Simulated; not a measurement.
# Magnetic state of EuZnGe from several starts, part 2 of 2

A self-consistent run ends on one state, which hangs on the start. Several orders of EuZnGe are therefore started and their energies compared.

Plane-wave spin-polarised DFT; first run at PBEsol with U = 7.8 eV on Eu f; each input names its own settings.

So far, largest site moment (μB): step 2 (start 1: ferro +) 6.96; step 3 (run 2 (antiferro q=(0,0,1/2) +−)) 6.95.

In doubt: couplings from runs with rigid moments are approximate, which bears on exchange couplings and what follows from them.

## 4. Run 3 (antiferro q=(0,1/2,0) +−)

Level of this step: PBEsol with U = 7.8 eV on Eu f; plane-wave spin-polarised DFT, collinear, default PAW files, self-consistent single point.

The density is converged from the given moments; the state reached depends on that start.

This order needs a doubled cell of 6 atoms.

This run holds the same structure in another cell (b 4.296 → 8.591 Å, c 8.927 → 4.463 Å).

Contents of input.yaml:

```yaml
crystal:
  lattice:
    - [4.2956491117, 0.0, 0.0]
    - [-4.2956491116, 7.4402825128, 0.0]
    - [0.0, 0.0, 4.463422]
  atoms:
    - { symbol: Eu, position: [0.0, 0.0, 0.0], spin: 7.0 }
    - { symbol: Eu, position: [0.0, 0.5, 0.0], spin: -7.0 }
    - { symbol: Zn, position: [0.33333333, 0.333333335, 0.5] }
    - { symbol: Zn, position: [0.33333333, 0.833333335, 0.5] }
    - { symbol: Ge, position: [0.66666667, 0.166666665, 0.5] }
    - { symbol: Ge, position: [0.66666667, 0.666666665, 0.5] }
magnetization:
  spin_polarized: true
kpoints:
  mp_grid: { grid: [12, 6, 10] }
hamiltonian:
  xc: pbesol
  hubbard: { sites: [{ species: Eu, l: f, u_eff: 7.8 }] }
scf:
  occupations: { method: fermi_dirac, width: 0.1 }
  lower_state_search: "off"
checkpoint:
  write: ground.run
  compress: false
  write_wavefunctions: false
  write_every: 100000
```

Launch:

```
dft run input.yaml --threads 2 --pin off --max-ram 5120MiB --backend cpu --events-out ev --progress --plain --runs-dir out
```

Numbers of over 12 decimals in the logs are rounded to 6 here.

What it wrote:

```text
[...]
Crystal: 6 atoms, lattice volume = 142.655 Å³
Basis set: ecut = 420 eV, 2805 PW (Γ)
Bands: 60, of which v1, the nominal top of the filled ones, is band 43 counted from 1 (42 counted from 0)
Symmetry: 4 space group operations
[...]
k-points: 150 of 720 (time reversal used)
[...]
Starting moments: Σ|m| = 14 μB on 2 of 6 sites
[...]
Per-site moments (μB) at R_I (Å): [(6.951479, 1.376255), (-6.951479, 1.376255), (-0.00715606, 1.023039), (0.00715606, 1.023039), (-0.00652789, 1.023039), (0.00652789, 1.023039)]
Free energy (F): -32400.351534 eV
[...]
Internal energy: -32400.266522 eV  (E = F + TS)
E sigma→0 (E₀):  -32400.309028 eV
Entropy (-TS):   -0.085012 eV (-14.169 meV/atom)
Fermi energy:    9.910853 eV
[...]
Occupation matrices written to <dir>
[key lines of the parts left out:]
SCF converged after 17 iterations
Magnetization: 0.0000 μB (43.0000 up, 43.0000 down)
```

Run time: 2.5 min. Hardware: 2 threads of Arm Neoverse V1, shared host; peak memory 1.9 GiB; 5.1 min of CPU time.

Site moment by atom:

| atom | site moment (μB) |
| --- | --- |
| Eu1 | 6.95 |
| Eu2 | -6.95 |
| Zn3 | -0.01 |
| Zn4 | 0.01 |
| Ge5 | -0.01 |
| Ge6 | 0.01 |

The run ends antiferromagnetic, with moments up to 6.95 μB, 3.21 meV an atom above the first run in free energy.

## 5. Order 4, typed as antiferro q=(0,1/2,1/2) +−

The density is converged from the given moments; the state reached depends on that start.

This order needs a doubled cell of 6 atoms.

This run holds the same structure in another cell (c 4.463 → 6.195 Å, α 90.0 → 46.1°, β 90.0 → 110.3°).

input.yaml, the sections that differ from step 4:

```yaml
crystal:
  lattice:
    - [4.2956491117, 0.0, 0.0]
    - [-4.2956491116, 7.4402825128, 0.0]
    - [-2.1478245558, 3.7201412564, 4.463422]
  atoms:
    - { symbol: Eu, position: [0.0, 0.0, 0.0], spin: 7.0 }
    - { symbol: Eu, position: [0.0, 0.5, 0.0], spin: -7.0 }
    - { symbol: Zn, position: [0.33333333, 0.083333335, 0.5] }
    - { symbol: Zn, position: [0.33333333, 0.583333335, 0.5] }
    - { symbol: Ge, position: [0.66666667, 0.916666665, 0.5] }
    - { symbol: Ge, position: [0.66666667, 0.416666665, 0.5] }
kpoints:
  mp_grid: { grid: [12, 12, 12] }
# magnetization, hamiltonian, scf, checkpoint: as in step 4
```

What it wrote:

```text
[...]
Crystal: 6 atoms, lattice volume = 142.655 Å³
Basis set: ecut = 420 eV, 2813 PW (Γ)
Bands: 60, of which v1, the nominal top of the filled ones, is band 43 counted from 1 (42 counted from 0)
Symmetry: 4 space group operations
[...]
k-points: 280 of 1728 (time reversal used)
[...]
Starting moments: Σ|m| = 14 μB on 2 of 6 sites
[...]
Per-site moments (μB) at R_I (Å): [(6.944103, 1.376255), (-6.944103, 1.376255), (5.720716245310344e-16, 1.023039), (-4.45155515709886e-16, 1.023039), (-6.948407156428569e-17, 1.023039), (-7.461786311340523e-17, 1.023039)]
Free energy (F): -32400.346983 eV
[...]
Internal energy: -32400.262212 eV  (E = F + TS)
E sigma→0 (E₀):  -32400.304597 eV
Entropy (-TS):   -0.084770 eV (-14.128 meV/atom)
Fermi energy:    9.915970 eV
[...]
Occupation matrices written to <dir>
[key lines of the parts left out:]
SCF converged after 17 iterations
Magnetization: 0.0000 μB (43.0000 up, 43.0000 down)
```

It took 3.9 min on 2 threads; peak memory 3.2 GiB; 7.9 min of CPU time.

The run ends antiferromagnetic, with moments up to 6.94 μB, 3.97 meV an atom above the first run in free energy.

## 6. Energies of the orders

Lowest of the starts tried; no proof of the ground state. Ranking, by row:

| typed order | final state | order kept | energy over the lowest (meV an atom) | energy (meV a magnetic atom) | largest moment (μB) | net moment (μB a cell) | atoms |
| --- | --- | --- | --- | --- | --- | --- | --- |
| ferro + | ferromagnetic | yes | 0 | 0 | 6.961 | 7.182 | 3 |
| antiferro q=(0,1/2,0) +- | antiferromagnetic | yes | 3.207 | 9.621 | 6.951 | 0 | 6 |
| antiferro q=(0,0,1/2) +- | antiferromagnetic | yes | 3.642 | 10.93 | 6.951 | 0 | 6 |
| antiferro q=(0,1/2,1/2) +- | antiferromagnetic | yes | 3.965 | 11.9 | 6.944 | 0 | 6 |

## 7. Against a Heisenberg model

Couplings from a run on the lowest state (rigid moments), the nearest shells, then any above a tenth of the largest J:

| pair | distance (Å) | mean J (meV) | range within the shell (meV) |
| --- | --- | --- | --- |
| Eu–Eu | 4.30 | 0.581 | 0 |
| Eu–Eu | 4.46 | 0.573 | 0 |
| Eu–Eu | 6.19 | 0.0368 | 0 |
| Eu–Eu | 7.44 | 0.00569 | 0 |
| Eu–Eu | 8.59 | -0.0124 | 0 |
| Eu–Eu | 8.68 | 0.0865 | 0 |
| Eu–Eu | 8.93 | -0.0397 | 0 |
| Eu–Eu | 9.68 | 0.0164 | 0 |

With E = −Σ J e·e over ordered pairs, summed pair by pair out to 11.37 Å, the orders cost (meV a magnetic atom):

| typed order | self-consistent | from the couplings |
| --- | --- | --- |
| ferro + | 0.0 | 0.0 |
| antiferro q=(0,1/2,0) +- | 9.6 | 6.7 |
| antiferro q=(0,0,1/2) +- | 10.9 | 5.6 |
| antiferro q=(0,1/2,1/2) +- | 11.9 | 8.4 |

## 8. Summary of results

| Property | Result |
| --- | --- |
| lowest state found | ferromagnetic (typed ferro +) |
| largest site moment in that state | 6.96 μB |
| net moment a cell in that state | 7.18 μB |
| next state | antiferromagnetic, 9.62 meV a magnetic atom higher |

What this shows: Of the runs that finished, the ferromagnetic state from the start «ferro +» lies lowest, with moments up to 6.96 μB, 9.6 meV a magnetic atom below the next, an antiferromagnetic state. The moments on Eu change by no more than 1 % between the orders, so they keep their size. The couplings rank the orders otherwise than the self-consistent runs; why was not tested.

**Limits.** The k meshes of the cells are not all equivalent, which blurs small differences. Only free energies at a smearing of 0.1 eV are compared; with states at the Fermi level the differences shift at zero width. Only 4 distinct end states were reached, which is no proof of the ground state: further patterns and wavevectors are not in the ranking. The cell is a computed entry of a database, at its computed volume; whether it is the phase that this substance takes at low temperature was not checked, so the results belong to this structure alone. The program's own search for lower states was off in the run that this rests on. The 4f shell is half filled, so it carries no orbital moment to first order.

[Logs and program files are shortened in this print: banners, set-up blocks, solver, clock and traceback lines can be left out without a mark of their own.]

[Logs are printed without paths, hosts, clocks, repeated set-up lines and the standing remarks that a program may print on its own settings, such as how far it seeks lower states.]

[Hosts, paths, dates, database ids (printed as entryN), source tags and the programs' standing remarks are cut or masked in the printed files.]

[Where a cell is said to come from a database of computed structures, the database is the Materials Project.]
